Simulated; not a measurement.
# Bands by layer and vacuum level of the (001) face of SnSb (slab Sn6Sb5), part 2 of 2

How far below the vacuum do the levels of the (001) face of SnSb (slab Sn6Sb5) lie, and where along the normal do they sit?

DFT, PBEsol, plane-wave PAW, default files, scalar-relativistic (the session's first sound run).

So far. Step 2 (The crystal that the slab is cut from): The run ends at a pressure of -1.15 GPa.

**4. Layer-resolved bands, DOS and potential (continued)**

Window up to 3.9 eV. Shell moments, by row:

```tsv
element	shell	occupied states an atom	centre of occupied part (eV)	rms width of occupied part (eV)	centre up to the window's top (eV)	rms width up to the window's top (eV)
Sn	5s	1.715	-6.273	2.726	-5.446	3.586
Sn	5p	2.237	-3.357	3.219	-0.6952	3.628
Sn	4d	9.996	-21.24	0.585	-21.23	0.7015
Sb	5s	1.656	-8.381	2.596	-6.922	4.348
Sb	5p	3.34	-3.019	2.604	-1.65	3.29
Sb	4d	9.996	-28.55	0.5234	-28.54	0.7647
```

Recipe: projected DOS times atomic cross section and asymmetry factor (linear light, 30° from the polarisation), occupied states only, Fermi edge at 77 K, a Lorentzian width of 0.2 eV growing by 0.03 eV per eV of binding energy, and a resolution of 0.3 eV. Each atom is damped by exp[−depth/(λ cos θ)], θ = 30° from the normal, λ from the universal curve. Curves are cut 10 eV under the photon energy, above any shell that the free atom's threshold puts out of reach, or at the lower edge of the window: 11.2 eV at 21.2 eV, 30 eV at 150 eV, 30 eV at 1486.7 eV, 30 eV at 5950 eV and 30 eV at 9251.7 eV. Matrix elements of the solid and inelastic losses aren't modelled, nor non-dipole terms, which matter above 3 keV.

How the area divides among the shells (%):

```tsv
shell	21.2 eV	150 eV	1486.7 eV	5950 eV	9251.7 eV
Sn 5s	0.1	15.5	1.8	8.5	14.4
Sn 5p	35.8	4.5	1.3	3.7	4.7
Sn 4d	0.0	36.5	50.0	38.3	30.6
Sb 5s	0.2	12.5	1.7	8.1	13.8
Sb 5p	64.0	6.6	2.1	6.4	8.2
Sb 4d	0.0	24.4	43.1	35.0	28.3
```

Regions along c: top from 22.2 to 28.8 Å, middle from 13.4 to 18.5 Å.

States with weight above 0.08 nearest the zero at K of the zone, within the window kept, -8.0 to 3.6 eV (levels that the program groups as degenerate share a row):

```tsv
E (eV)	weight, total	weight, top	weight, middle
-2.93	1.00	0.22	0.44
-2.41	2.00	0.42	0.43
-1.65	1.00	0.21	0.17
-1.36	2.00	0.62	0.34
-0.76	1.00	0.20	0.20
-0.24	2.00	0.32	0.59
1.03	1.00	0.20	0.30
1.57	2.00	0.30	0.58
2.12	1.00	0.23	0.19
2.81	2.00	0.46	0.37
```

States with weight above 0.08 nearest the zero at Γ of the zone, within the window kept, -8.0 to 3.6 eV (levels that the program groups as degenerate share a row):

```tsv
E (eV)	weight, total	weight, top	weight, middle
-0.66	2.00	0.04	0.95
-0.59	2.00	0.13	0.28
-0.55	1.00	0.17	0.28
-0.42	2.00	0.50	0.60
-0.30	2.00	0.75	0.11
-0.17	2.00	0.36	0.60
0.05	1.00	0.24	0.19
0.58	1.00	0.16	0.21
0.98	1.00	0.20	0.31
1.12	1.00	0.33	0.10
```

States with weight above 0.08 nearest the zero at M of the zone, within the window kept, -8.0 to 3.6 eV (levels that the program groups as degenerate share a row):

```tsv
E (eV)	weight, total	weight, top	weight, middle
-1.43	1.00	0.29	0.13
-1.42	1.00	0.20	0.20
-1.12	1.00	0.16	0.33
-0.75	1.00	0.13	0.30
-0.52	1.00	0.21	0.23
0.31	1.00	0.28	0.17
0.83	1.00	0.21	0.24
0.99	1.00	0.26	0.18
1.09	1.00	0.10	0.40
1.52	1.00	0.28	0.16
```

The largest force component on a free atom is 0.003 eV/Å, so the atoms are at rest for these settings too. At the Fermi level the DOS is 6.54 states/eV a cell, and on the broadened curves Sb 5p holds 43 % of the total there.

**5. With spin–orbit coupling**

This step: DFT, PBEsol, plane-wave PAW, default files, with spin-orbit coupling.

Spin–orbit coupling splits and shifts levels of heavy atoms, so the bands are solved again with spinors.

File input.yaml:

```yaml
crystal:
  lattice:
    - [4.3068293638, 0.0, 0.0]
    - [-2.1534146819, 3.7298236388, 0.0]
    - [0.0, 0.0, 31.868736974]
  atoms:
    - { symbol: Sn, position: [0.0, 0.0, 0.7774260794] }
    - { symbol: Sb, position: [0.3333333333, 0.6666666667, 0.7279115444] }
    - { symbol: Sn, position: [0.6666666667, 0.3333333333, 0.6656579271] }
    - { symbol: Sb, position: [0.0, 0.0, 0.612139599] }
    - { symbol: Sn, position: [0.3333333333, 0.6666666667, 0.5560698] }
    - { symbol: Sb, position: [0.6666666667, 0.3333333333, 0.5] }
    - { symbol: Sn, position: [0.0, 0.0, 0.4439302] }
    - { symbol: Sb, position: [0.3333333333, 0.6666666667, 0.387860401] }
    - { symbol: Sn, position: [0.6666666667, 0.3333333333, 0.3343420729] }
    - { symbol: Sb, position: [0.0, 0.0, 0.2720884556] }
    - { symbol: Sn, position: [0.3333333333, 0.6666666667, 0.2225739206] }
kpoints:
  mp_grid: { grid: [12, 12, 1] }
  band_path:
    path:
      - [0.3333333333333, 0.3333333333333, 0.0]
      - [0.0, 0.0, 0.0]
      - [0.5, 0.0, 0.0]
      - [0.3333333333333, 0.3333333333333, 0.0]
    npoints: 20
scf:
  occupations: { method: fermi_dirac, width: 0.05 }
  n_extra_bands: 36
hamiltonian:
  xc: pbesol
  pseudopotentials: { kind: paw_fr }
output:
  forces: true
  write_potential: true
  volumetric_format: []
  fatbands: true
magnetization:
  noncollinear: true
  spin_orbit: true
```

On the command line:

```
$ dft run input.yaml --threads 4 --pin off --max-ram 14336MiB --backend cpu --events-out ev --progress --plain --runs-dir out
```

It took 24 min on 4 threads of Arm Neoverse V2, shared host; peak memory 8.2 GiB; 1.6 h of CPU time.

Numbers from this step:

```yaml
free_energy: -67762.7378 eV
energy_at_zero_smearing: -67762.7095 eV
smearing_term_ts: 0.05644 eV
fermi_energy: 4.393 eV
```

The electronic bands at the labelled points (eV, zero at the Fermi level; # counts the bands kept):

```tsv
point	#25	#26	#29	#30	#31	#32	#33	#34
K	-1.45	-1.45	-0.74	-0.74	-0.24	-0.24	-0.24	-0.24
halfway	-0.76	-0.76	-0.17	-0.17	0.08	0.08	0.48	0.48
Γ	0.05	0.05	0.63	0.63	0.86	0.86	1.00	1.00
halfway	-0.67	-0.67	-0.25	-0.25	-0.13	-0.13	0.49	0.49
M	-1.41	-1.41	-0.77	-0.77	-0.50	-0.50	0.32	0.32
halfway	-1.34	-1.34	-0.71	-0.71	-0.17	-0.17	-0.06	-0.06
K	-1.45	-1.45	-0.74	-0.74	-0.24	-0.24	-0.24	-0.24
```

Side by side:

```tsv
quantity	this run	base run	difference
work function, upper face (eV)	4.4586	4.4587	-1.0e-4
work function, lower face (eV)	4.4586	4.4587	-1.0e-4
```

Of the bands kept, 10 cross the Fermi level on this path (spinor bands, one electron each).

**6. Other settings: kpoints.mp_grid.shift = [0.5, 0.5, 0.0]**

This step: DFT, PBEsol, plane-wave PAW, default files, scalar-relativistic; changed: kpoints.mp_grid.shift = [0.5, 0.5, 0.0].

Some settings are changed to see whether the read-outs move.

Edit input.yaml of step 5 so:

```diff
@@ -18,16 +18,9 @@
 kpoints:
-  mp_grid: { grid: [12, 12, 1] }
-  band_path:
-    path:
-      - [0.3333333333333, 0.3333333333333, 0.0]
-      - [0.0, 0.0, 0.0]
-      - [0.5, 0.0, 0.0]
-      - [0.3333333333333, 0.3333333333333, 0.0]
-    npoints: 20
+  mp_grid: { grid: [12, 12, 1], shift: [0.5, 0.5, 0.0] }
 scf:
   occupations: { method: fermi_dirac, width: 0.05 }
-  n_extra_bands: 36
+  n_extra_bands: 18
 hamiltonian:
   xc: pbesol
-  pseudopotentials: { kind: paw_fr }
+  pseudopotentials: { kind: paw }
 output:
@@ -36,5 +29,6 @@
   volumetric_format: []
-  fatbands: true
-magnetization:
-  noncollinear: true
-  spin_orbit: true
+  dos:
+    projected: true
+    de: 0.05
+    e_range: [-30, 12]
+    method: { smearing: { sigma: 0.15, scheme: gaussian } }
```

Wall time 38 s (4 threads); peak memory 2.3 GiB.

This step gave:

```
free energy               : -67738.3702 eV
energy at zero smearing   : -67738.3470 eV
smearing term TS          : 0.04646 eV
Fermi energy              : 4.394 eV
symmetry operations       : 4
DOS at the Fermi level    : 5.729 states/eV/cell
work function, upper face : 4.460 eV
work function, lower face : 4.460 eV
```

The two runs compared:

```tsv
quantity	this run	base run	difference
work function, upper face (eV)	4.4603	4.4587	0.00160
work function, lower face (eV)	4.4603	4.4587	0.00160
DOS at the Fermi level (states/eV/cell)	5.7287	6.542	-0.813
```

The work function move by 0.00 eV at most against the base run, so this change doesn't matter for them.

**7. Summary of results**

```
work function          : 4.46 eV
states held at the top : -0.30 eV at Γ (37 % on each face)
```

What this shows: The Fermi level of the (001) face of SnSb (slab Sn6Sb5) lies 4.46 eV below the vacuum. 1 level of weight over 0.3 between −3.0 and 3.0 eV at the labelled points keeps to the outer layers (over 36 % in the top region, under 6 % in the middle), as surface states do; it lies at -0.30 eV (Γ). At 21.2 eV the valence spectrum has its highest listed peaks within 10.8 eV at 1.2 eV (Sb 5p) and 1.9 eV (Sb 5p). At 1486.7 eV the valence spectrum has its highest listed peaks within 13 eV at 1.2 eV (Sb 5p), 1.9 eV (Sb 5p), 6.8 eV (Sn 5s) and 9.3 eV (Sb 5s), and the deeper Sn 4d line at 21.2 eV is higher still (without the spin–orbit splitting that a measurement shows). The shell named is the one with most of the intensity, cross sections included, not always the one with most states there. In the main run, from 1486.7 eV towards hard X-rays the Sn 5s share grows by 13 points, as its cross section falls more slowly with photon energy than those of the shells it gains on. With spin-orbit coupling on, the work function stays within 0.02 eV. Semilocal functionals put filled localised shells such as Sn 4d too near the top of the filled states. Small or evenly spaced maxima in the DOS and spectra can be ripples of the k-mesh or the slab's few quantum-well levels.

[Logs are printed without paths, hosts, clocks, repeated set-up lines and the standing remarks that a program may print on its own settings, such as how far it seeks lower states.]

[Hosts, paths, dates, database ids (printed as entryN), source tags and the programs' standing remarks are cut or masked in the printed files.]

[Maps of the electrostatic potential energy from the program leave out the sawtooth potential of an applied field or a dipole correction, so their vacuum need not be flat; work functions include it.]
